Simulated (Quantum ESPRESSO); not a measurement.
Records of electronic-structure calculations.

```json
{"subject": "ZnSe (Stilleite): modes at Γ and the response to a field", "lattice_ang": [[-2.7833, 0.0, 2.7833], [0.0, 2.7833, 2.7833], [-2.7833, 2.7833, 0.0]], "atoms": [["Zn", 0.0, 0.0, 0.0], ["Se", 0.25, 0.25, 0.25]], "method": "DFT LDA, scalar-relativistic, plane waves, PseudoDojo norm-conserving pseudopotentials", "program": "Quantum ESPRESSO 7.5", "settings_of_one_run": "cutoff 95 Ry, 8×8×8 k-mesh, fixed occupations, response threshold 1.00e-18, field response on, q point (0, 0, 0)", "notes": "The field response is not converged in its k mesh. ε∞, the Born charges and what follows from them are probably not converged in the k mesh. These are harmonic frequencies at zero temperature: anharmonic shifts and linewidths and thermal expansion are left out.", "results": {"space_group_after_relaxation": "F-43m", "volume_per_atom": "21.6 Å³", "gap_on_the_k_mesh": "1.25 eV", "highest_optical_zone_centre_mode_no_lo_to_term": "219.3 cm⁻¹", "highest_mode_moved_by_the_lo_to_term_probably_not_converged_in_the_k_mesh": "251.9 cm⁻¹", "mean_high_frequency_dielectric_constant_probably_not_converged_in_the_k_mesh": "8.35", "largest_born_charge_in_size_third_of_the_trace_probably_not_converged_in_the_k_mesh": "2.03 e", "mean_static_dielectric_constant_probably_not_converged_in_the_k_mesh": "11.0", "imaginary_optical_modes_at_the_zone_centre_no_q_mesh_in_this_session": "none"}}
```

Measured cost of this study's runs, whether or not they are used above (LDA, ZnSe, 2 atoms), on shared hosts:

| program | run | k-mesh | cutoff | hardware | runs | wall time |
| --- | --- | --- | --- | --- | --- | --- |
| Quantum ESPRESSO's pw.x | SCF | 6×6×6 | 95 Ry | 4 MPI ranks of Arm Neoverse V2 | 1 | 6.1 s |
| Quantum ESPRESSO's pw.x | cell relaxation | 8×8×8 | 114 Ry | 4 MPI ranks of Arm Neoverse V2 | 1 | 2 min |
| Quantum ESPRESSO's pw.x | SCF | 8×8×8 | 95 Ry | 4 MPI ranks of Arm Neoverse V2 | 1 | 14 s |
| Quantum ESPRESSO's ph.x | phonons by linear response | 8×8×8 | 95 Ry | 4 MPI ranks of Arm Neoverse V2 | 1 | 7.5 min |
| Quantum ESPRESSO's dynmat.x | zone-centre modes, IR and Raman | 8×8×8 | 95 Ry | 1 thread of Arm Neoverse V2 | 2 | 0.47 s each |

Each time is that of one step. Some steps read the files of earlier runs, which need not all be listed here.

[Host names and launcher messages were left out of these logs when they were recorded.]

[Logs are printed without paths, hosts, clocks, repeated set-up lines and the standing remarks that a program may print on its own settings, such as how far it seeks lower states.]

[Hosts, paths, dates, database ids (printed as entryN), source tags and the programs' standing remarks are cut or masked in the printed files.]
